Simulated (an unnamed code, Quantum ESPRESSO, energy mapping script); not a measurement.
# CuF2 monolayer: energy mapping under PBE+U (7.92 eV), QE, GBRV

How strongly do the moments of CuF2 monolayer couple under PBE+U (7.92 eV), QE, GBRV? The plan is to run several orders and fit a Heisenberg model.

Method: PBE with U = 7.92 eV on Cu d, ortho-atomic projectors, D3(BJ) dispersion; plane waves, U on orthogonalised atomic orbitals unless named otherwise, collinear spin, no spin–orbit coupling, in Quantum ESPRESSO 7.5.

Most raw output is cut from this account.

### 1. Starting point

The cell holds 3 atoms: 1 Cu and 2 F. Cell: a = 3.733 Å, b = 3.733 Å, c = 15.000 Å, α = 90.0°, β = 90.0°, γ = 90.0°. It derives from CuF2. one layer cut from the bulk crystal, unrelaxed, 15 A of vacuum. Vacuum lies along c.

Structure file:

```cif
data_structure
_symmetry_space_group_name_H-M 'P 1'
_symmetry_Int_Tables_number 1
_cell_length_a 3.7328
_cell_length_b 3.7328
_cell_length_c 15.0000
_cell_angle_alpha 90.000
_cell_angle_beta 90.000
_cell_angle_gamma 90.000
_cell_volume 209.01
loop_
_atom_site_label
_atom_site_type_symbol
_atom_site_fract_x
_atom_site_fract_y
_atom_site_fract_z
_atom_site_occupancy
Cu1 Cu 0.00000 0.00000 0.50000 1
F2 F 0.50000 0.00000 0.50000 1
F3 F 0.00000 0.50000 0.50000 1
```

The cell comes from a database of computed structures, and need not be the one that the compound takes in experiment.

The U corrects the self-interaction that lets semilocal functionals spread d and f electrons too far. Its value here is typed, not computed. These runs use Quantum ESPRESSO. Settings are also changed on purpose: D3(BJ) dispersion.

### 2. Parallel start in cell A (6 atoms)

Each cell gets its own parallel run on the same mesh, so that most of the mesh error cancels in the differences.

The potential files are GBRV's for PBE; pw.x takes the functional from them.

File pw.in:

```
&control
  calculation = 'scf'
  prefix = 'pw'
  outdir = './tmp/'
  pseudo_dir = './pseudo/'
  verbosity = 'low'
/
&system
  ibrav = 0
  nat = 6
  ntyp = 2
  ecutwfc = 45
  ecutrho = 360
  nbnd = 47
  occupations = 'smearing'
  smearing = 'fd'
  degauss = 0.00367493
  nspin = 2
  starting_magnetization(1) = 0.0526
  vdw_corr = 'dft-d3'
  dftd3_version = 4
/
&electrons
  conv_thr = 1.5e-08
  electron_maxstep = 120
  mixing_beta = 0.3
  mixing_mode = 'plain'
/
ATOMIC_SPECIES
  Cu 63.5460 Cu.upf
  F 18.9984 F.upf
CELL_PARAMETERS angstrom
  3.73279800 0.00000000 0.00000000
  0.00000000 7.46559600 0.00000000
  0.00000000 0.00000000 15.00000000
ATOMIC_POSITIONS crystal
  Cu 0.00000000 0.00000000 0.50000000
  Cu 0.00000000 0.50000000 0.50000000
  F 0.50000000 0.00000000 0.50000000
  F 0.50000000 0.50000000 0.50000000
  F 0.00000000 0.25000000 0.50000000
  F 0.00000000 0.75000000 0.50000000
K_POINTS automatic
  7 4 1 0 0 0
HUBBARD {ortho-atomic}
U Cu-3d 7.92
```

Command:

```bash
OMP_NUM_THREADS=1 mpirun -n 8 pw.x -nk 4 -in pw.in > pw.out
```

Run time: 45 s. Hardware: 8 MPI ranks of Arm Neoverse V2, shared host; peak memory 2.1 GiB.

Spin moment in the sphere by atom:

```
atom  spin moment in the sphere (μB)
 Cu1                           0.849
 Cu2                           0.849
  F3                           0.063
  F4                           0.063
  F5                           0.063
  F6                           0.063
```

The run ends ferromagnetic.

### 3. Compensated +− start in cell A (6 atoms)

This order reverses 2 of the 4 neighbours at 3.73 Å, 4 of the 4 neighbours at 5.28 Å and 0 of the 4 neighbours at 7.47 Å, counted for an average magnetic atom.

pw.in, as its differences from that of step 2:

```diff
@@ -10,6 +10,6 @@
   nat = 6
-  ntyp = 2
+  ntyp = 3
   ecutwfc = 45
   ecutrho = 360
-  nbnd = 47
+  nbnd = 46
   occupations = 'smearing'
@@ -19,2 +19,3 @@
   starting_magnetization(1) = 0.0526
+  starting_magnetization(2) = -0.0526
   vdw_corr = 'dft-d3'
@@ -29,3 +30,4 @@
 ATOMIC_SPECIES
-  Cu 63.5460 Cu.upf
+  Cu1 63.5460 Cu.upf
+  Cu2 63.5460 Cu.upf
   F 18.9984 F.upf
@@ -36,4 +38,4 @@
 ATOMIC_POSITIONS crystal
-  Cu 0.00000000 0.00000000 0.50000000
-  Cu 0.00000000 0.50000000 0.50000000
+  Cu1 0.00000000 0.00000000 0.50000000
+  Cu2 0.00000000 0.50000000 0.50000000
   F 0.50000000 0.00000000 0.50000000
@@ -45,2 +47,3 @@
 HUBBARD {ortho-atomic}
-U Cu-3d 7.92
+U Cu1-3d 7.92
+U Cu2-3d 7.92
```

Elapsed: 60 s, on 8 MPI ranks; peak memory 2.6 GiB.

Spin moment in the sphere by atom:

```
atom  spin moment in the sphere (μB)
 Cu1                           0.829
 Cu2                          -0.829
  F3                           0.058
  F4                          -0.058
  F5                           0.000
  F6                           0.000
```

The run ends antiferromagnetic, 40.16 meV a magnetic atom below the parallel order of its cell.

### 4. Order 3: parallel, cell B of 6 atoms

A new cell needs its own zero of energy.

This run holds the same structure in another cell (a 3.733 → 5.279 Å, γ 90.0 → 45.0°).

File pw.in:

```
&control
  calculation = 'scf'
  prefix = 'pw'
  outdir = './tmp/'
  pseudo_dir = './pseudo/'
  verbosity = 'low'
/
&system
  ibrav = 0
  nat = 6
  ntyp = 2
  ecutwfc = 45
  ecutrho = 360
  nbnd = 47
  occupations = 'smearing'
  smearing = 'fd'
  degauss = 0.00367493
  nspin = 2
  starting_magnetization(1) = 0.0526
  vdw_corr = 'dft-d3'
  dftd3_version = 4
/
&electrons
  conv_thr = 1.5e-08
  electron_maxstep = 120
  mixing_beta = 0.3
  mixing_mode = 'plain'
/
ATOMIC_SPECIES
  Cu 63.5460 Cu.upf
  F 18.9984 F.upf
CELL_PARAMETERS angstrom
  3.73279800 3.73279800 0.00000000
  0.00000000 7.46559600 0.00000000
  0.00000000 0.00000000 15.00000000
ATOMIC_POSITIONS crystal
  Cu 0.00000000 0.00000000 0.50000000
  Cu 0.00000000 0.50000000 0.50000000
  F 0.50000000 0.75000000 0.50000000
  F 0.50000000 0.25000000 0.50000000
  F 0.00000000 0.25000000 0.50000000
  F 0.00000000 0.75000000 0.50000000
K_POINTS automatic
  7 7 1 0 0 0
HUBBARD {ortho-atomic}
U Cu-3d 7.92
```

Command:

```bash
OMP_NUM_THREADS=1 mpirun -n 8 pw.x -nk 8 -in pw.in > pw.out
```

It took 67 s on 8 MPI ranks; peak memory 4.1 GiB; 8.9 min of CPU time.

The run ends ferromagnetic. For each magnetic atom its energy differs from the parallel run of the first cell by -0.03 meV, an error that one common reference would have brought in.

### 5. Compensated +− start in cell B (6 atoms)

This order reverses 4 of the 4 neighbours at 3.73 Å, 0 of the 4 neighbours at 5.28 Å and 0 of the 4 neighbours at 7.47 Å, counted for an average magnetic atom.

pw.in, as its differences from that of step 4:

```diff
@@ -10,6 +10,6 @@
   nat = 6
-  ntyp = 2
+  ntyp = 3
   ecutwfc = 45
   ecutrho = 360
-  nbnd = 47
+  nbnd = 46
   occupations = 'smearing'
@@ -19,2 +19,3 @@
   starting_magnetization(1) = 0.0526
+  starting_magnetization(2) = -0.0526
   vdw_corr = 'dft-d3'
@@ -29,3 +30,4 @@
 ATOMIC_SPECIES
-  Cu 63.5460 Cu.upf
+  Cu1 63.5460 Cu.upf
+  Cu2 63.5460 Cu.upf
   F 18.9984 F.upf
@@ -36,4 +38,4 @@
 ATOMIC_POSITIONS crystal
-  Cu 0.00000000 0.00000000 0.50000000
-  Cu 0.00000000 0.50000000 0.50000000
+  Cu1 0.00000000 0.00000000 0.50000000
+  Cu2 0.00000000 0.50000000 0.50000000
   F 0.50000000 0.75000000 0.50000000
@@ -45,2 +47,3 @@
 HUBBARD {ortho-atomic}
-U Cu-3d 7.92
+U Cu1-3d 7.92
+U Cu2-3d 7.92
```

Run time: 70 s. Hardware: 8 MPI ranks; peak memory 4.1 GiB; 9.4 min of CPU time.

The run ends antiferromagnetic, 73.63 meV a magnetic atom below the parallel order of its cell.

### 6. Run 5 (parallel; cell C, 9 atoms)

File pw.in:

```
&control
  calculation = 'scf'
  prefix = 'pw'
  outdir = './tmp/'
  pseudo_dir = './pseudo/'
  verbosity = 'low'
/
&system
  ibrav = 0
  nat = 9
  ntyp = 2
  ecutwfc = 45
  ecutrho = 360
  nbnd = 68
  occupations = 'smearing'
  smearing = 'fd'
  degauss = 0.00367493
  nspin = 2
  starting_magnetization(1) = 0.0526
  vdw_corr = 'dft-d3'
  dftd3_version = 4
/
&electrons
  conv_thr = 2.2e-08
  electron_maxstep = 120
  mixing_beta = 0.3
  mixing_mode = 'plain'
/
ATOMIC_SPECIES
  Cu 63.5460 Cu.upf
  F 18.9984 F.upf
CELL_PARAMETERS angstrom
  3.73279800 3.73279800 0.00000000
  0.00000000 11.19839400 0.00000000
  0.00000000 0.00000000 15.00000000
ATOMIC_POSITIONS crystal
  Cu 0.00000000 0.00000000 0.50000000
  Cu 0.00000000 0.33333333 0.50000000
  Cu 0.00000000 0.66666667 0.50000000
  F 0.50000000 0.83333333 0.50000000
  F 0.50000000 0.16666667 0.50000000
  F 0.50000000 0.50000000 0.50000000
  F 0.00000000 0.16666667 0.50000000
  F 0.00000000 0.50000000 0.50000000
  F 0.00000000 0.83333333 0.50000000
K_POINTS automatic
  9 3 1 0 0 0
HUBBARD {ortho-atomic}
U Cu-3d 7.92
```

Command:

```bash
OMP_NUM_THREADS=1 mpirun -n 8 pw.x -nk 4 -in pw.in > pw.out
```

Elapsed: 2.3 min, on 8 MPI ranks; peak memory 3.8 GiB.

The run ends ferromagnetic. For each magnetic atom its energy differs from the parallel run of the first cell by -0.02 meV, an error that one common reference would have brought in.

### 7. Run 6 (uncompensated ++−; cell C, 9 atoms)

This order reverses 2.67 of the 4 neighbours at 3.73 Å, 1.33 of the 4 neighbours at 5.28 Å and 2.67 of the 4 neighbours at 7.47 Å, counted for an average magnetic atom.

pw.in, as its differences from that of step 6:

```diff
@@ -10,6 +10,6 @@
   nat = 9
-  ntyp = 2
+  ntyp = 3
   ecutwfc = 45
   ecutrho = 360
-  nbnd = 68
+  nbnd = 67
   occupations = 'smearing'
@@ -19,2 +19,3 @@
   starting_magnetization(1) = 0.0526
+  starting_magnetization(2) = -0.0526
   vdw_corr = 'dft-d3'
@@ -29,3 +30,4 @@
 ATOMIC_SPECIES
-  Cu 63.5460 Cu.upf
+  Cu1 63.5460 Cu.upf
+  Cu2 63.5460 Cu.upf
   F 18.9984 F.upf
@@ -36,5 +38,5 @@
 ATOMIC_POSITIONS crystal
-  Cu 0.00000000 0.00000000 0.50000000
-  Cu 0.00000000 0.33333333 0.50000000
-  Cu 0.00000000 0.66666667 0.50000000
+  Cu1 0.00000000 0.00000000 0.50000000
+  Cu1 0.00000000 0.33333333 0.50000000
+  Cu2 0.00000000 0.66666667 0.50000000
   F 0.50000000 0.83333333 0.50000000
@@ -48,2 +50,3 @@
 HUBBARD {ortho-atomic}
-U Cu-3d 7.92
+U Cu1-3d 7.92
+U Cu2-3d 7.92
```

It took 2.2 min on 8 MPI ranks; peak memory 3.9 GiB; 18 min of CPU time.

The run ends ferrimagnetic, 51.36 meV a magnetic atom below the parallel order of its cell.

### 8. Run 7 (parallel; cell D, 9 atoms)

This run holds the same structure in another cell (a 5.279 → 3.733 Å, γ 45.0 → 90.0°).

File pw.in:

```
&control
  calculation = 'scf'
  prefix = 'pw'
  outdir = './tmp/'
  pseudo_dir = './pseudo/'
  verbosity = 'low'
/
&system
  ibrav = 0
  nat = 9
  ntyp = 2
  ecutwfc = 45
  ecutrho = 360
  nbnd = 68
  occupations = 'smearing'
  smearing = 'fd'
  degauss = 0.00367493
  nspin = 2
  starting_magnetization(1) = 0.0526
  vdw_corr = 'dft-d3'
  dftd3_version = 4
/
&electrons
  conv_thr = 2.2e-08
  electron_maxstep = 120
  mixing_beta = 0.3
  mixing_mode = 'plain'
/
ATOMIC_SPECIES
  Cu 63.5460 Cu.upf
  F 18.9984 F.upf
CELL_PARAMETERS angstrom
  3.73279800 0.00000000 0.00000000
  0.00000000 11.19839400 0.00000000
  0.00000000 0.00000000 15.00000000
ATOMIC_POSITIONS crystal
  Cu 0.00000000 0.00000000 0.50000000
  Cu 0.00000000 0.33333333 0.50000000
  Cu 0.00000000 0.66666667 0.50000000
  F 0.50000000 0.00000000 0.50000000
  F 0.50000000 0.33333333 0.50000000
  F 0.50000000 0.66666667 0.50000000
  F 0.00000000 0.16666667 0.50000000
  F 0.00000000 0.50000000 0.50000000
  F 0.00000000 0.83333333 0.50000000
K_POINTS automatic
  7 3 1 0 0 0
HUBBARD {ortho-atomic}
U Cu-3d 7.92
```

The job ended after 89 s (8 MPI ranks; peak memory 3.4 GiB; 12 min of CPU time).

The run ends ferromagnetic. For each magnetic atom its energy differs from the parallel run of the first cell by 0.03 meV, an error that one common reference would have brought in.

### 9. Run 8 (uncompensated ++−; cell D, 9 atoms)

This order reverses 1.33 of the 4 neighbours at 3.73 Å, 2.67 of the 4 neighbours at 5.28 Å and 1.33 of the 4 neighbours at 7.47 Å, counted for an average magnetic atom.

pw.in, as its differences from that of step 8:

```diff
@@ -10,6 +10,6 @@
   nat = 9
-  ntyp = 2
+  ntyp = 3
   ecutwfc = 45
   ecutrho = 360
-  nbnd = 68
+  nbnd = 67
   occupations = 'smearing'
@@ -19,2 +19,3 @@
   starting_magnetization(1) = 0.0526
+  starting_magnetization(2) = -0.0526
   vdw_corr = 'dft-d3'
@@ -29,3 +30,4 @@
 ATOMIC_SPECIES
-  Cu 63.5460 Cu.upf
+  Cu1 63.5460 Cu.upf
+  Cu2 63.5460 Cu.upf
   F 18.9984 F.upf
@@ -36,5 +38,5 @@
 ATOMIC_POSITIONS crystal
-  Cu 0.00000000 0.00000000 0.50000000
-  Cu 0.00000000 0.33333333 0.50000000
-  Cu 0.00000000 0.66666667 0.50000000
+  Cu1 0.00000000 0.00000000 0.50000000
+  Cu1 0.00000000 0.33333333 0.50000000
+  Cu2 0.00000000 0.66666667 0.50000000
   F 0.50000000 0.00000000 0.50000000
@@ -48,2 +50,3 @@
 HUBBARD {ortho-atomic}
-U Cu-3d 7.92
+U Cu1-3d 7.92
+U Cu2-3d 7.92
```

Run time: 1.9 min. Hardware: 8 MPI ranks; peak memory 3.6 GiB.

The run ends ferrimagnetic, 27.07 meV a magnetic atom below the parallel order of its cell.

### 10. From energies to couplings

Each energy difference is a sum of couplings weighted by the pairs that the order reverses. A few near shells are fitted to the differences by least squares. Energies are those extrapolated to zero occupation width, not the free energies F.

Energies from the parallel order of the same cell:

```
                      order  atoms  energy (meV a magnetic atom)  moments (μB)  moments kept as typed  opposed neighbours at 3.73, 5.28, 7.47 Å
         parallel in cell A      6                          0.00          0.85                    yes                                   0, 0, 0
   compensated +− in cell A      6                        -40.16          0.83                    yes                                   2, 4, 0
         parallel in cell B      6                          0.00          0.85                    yes                                   0, 0, 0
   compensated +− in cell B      6                        -73.63          0.81                    yes                                   4, 0, 0
         parallel in cell C      9                          0.00          0.85                    yes                                   0, 0, 0
uncompensated ++− in cell C      9                        -51.36  0.81 to 0.83                    yes                          2.67, 1.33, 2.67
         parallel in cell D      9                          0.00          0.85                    yes                                   0, 0, 0
uncompensated ++− in cell D      9                        -27.07  0.83 to 0.84                    yes                          1.33, 2.67, 1.33
```

Couplings from the energies, with E = −Σ J e·e over ordered pairs:

```
 pair  distance (Å)  neighbours  J (meV)
Cu–Cu          3.73           4    -9.21
Cu–Cu          5.28           4   -0.404
Cu–Cu          7.47           4   -0.203
```

Adding the shell at 8.35 Å gives -9.3, -0.42, -0.18 and 0.035 meV and a mean-field temperature of 266 K, an exact solve that tests nothing.

Limits of this fit: couplings between layers, chains or clusters are absent from the fit or under 2 % of the largest, so temperatures below mark short-range order.

In mean field these couplings order at 266 K, and give a Curie–Weiss temperature of -304 K.

### 11. Monte Carlo

Mean field ignores fluctuations and overstates the ordering temperature, so the model is also sampled. The heat capacity peaks where order sets in.

Classical unit spins with these couplings on 26×18×1 copies of a cell that holds the lowest order (936 spins), heat-bath sweeps, cooled from random directions, 1188 sweeps to settle and 3566 measured at each temperature, averaged over 8 runs.

```
T (K)  heat capacity (k_B a spin)
 31.9                        1.04
 54.6                        1.10
 88.7                        1.22
  111                        1.44
  134                        1.67
  168                        1.23
  191                        0.97
  213                        0.74
  236                        0.59
  270                        0.43
  293                        0.37
```

The smoothed heat capacity has a broad peak at 131 K. An isotropic layer has no long-range order above 0 K, so no order parameter is shown.

### 12. Against another level

The first set of orders, under PBE+U (6.6 eV), QE, GBRV, took 1.6 h of CPU time summed over its finished orders (seed run apart), these 1.6 h.

```
                           quantity  this set  first set
                   J at 3.73 Å, meV     -9.21      -11.5
                   J at 5.28 Å, meV    -0.404     -0.508
                   J at 7.47 Å, meV    -0.203     -0.339
ordering temperature, mean field, K       266        331
 heat-capacity peak, Monte Carlo, K       131        160
```

The coupling that led in the first set goes from -11.5 to -9.21 meV.

### 13. Outcome

- lowest order tried: compensated +− in cell B
- largest fitted value, Cu–Cu at 3.73 Å: -9.21 meV
- ordering temperature, mean field: 266 K
- heat-capacity peak, Monte Carlo: 131 K

What this shows: Of the orders tried, CuF2 monolayer prefers the order “compensated +− in cell B” under PBE+U (7.92 eV), QE, GBRV, with 4 of 4 neighbours at 3.73 Å, 0 of 4 neighbours at 5.28 Å and 0 of 4 neighbours at 7.47 Å opposed. The coupling at 3.73 Å is 0.80 times that of the first set, at 0.97 times the CPU time. The largest fitted coupling is the Cu–Cu pair at 3.73 Å, antiferromagnetic at -9.2 meV, across a ligand at about 180°. The orders also reverse pairs at 8.35 Å, which are not fitted, so the fitted values hold their part too. With 4 differences for 3 couplings the fit misses by 0.18 meV at most, a small part of the spread. In the fitted orders moments change by up to 4.9 % against the parallel run of the same cell, so their size stays put. The fitted couplings above 2 % of the largest link the moments within layers only, where isotropic couplings give no order above 0 K. The peak at 131 K marks where short-range order sets in on this finite lattice; real ordering needs anisotropy.

1 further run of the session is left out of this account and of its counts and ranges: runs hit by known faults of a program or its files, repeats, responses too ill-conditioned to give a U, cells squeezed past sense, harmless faults, or fits whose shells could not be counted again from the structure.

[Logs and program files are shortened in this print: banners, set-up blocks, solver, clock and traceback lines can be left out without a mark of their own.]

[Logs are printed without paths, hosts, clocks, repeated set-up lines and the standing remarks that a program may print on its own settings, such as how far it seeks lower states.]

[Hosts, paths, dates, database ids (printed as entryN), source tags and the programs' standing remarks are cut or masked in the printed files.]

[Where a cell is said to come from a database of computed structures, the database is the Materials Project.]
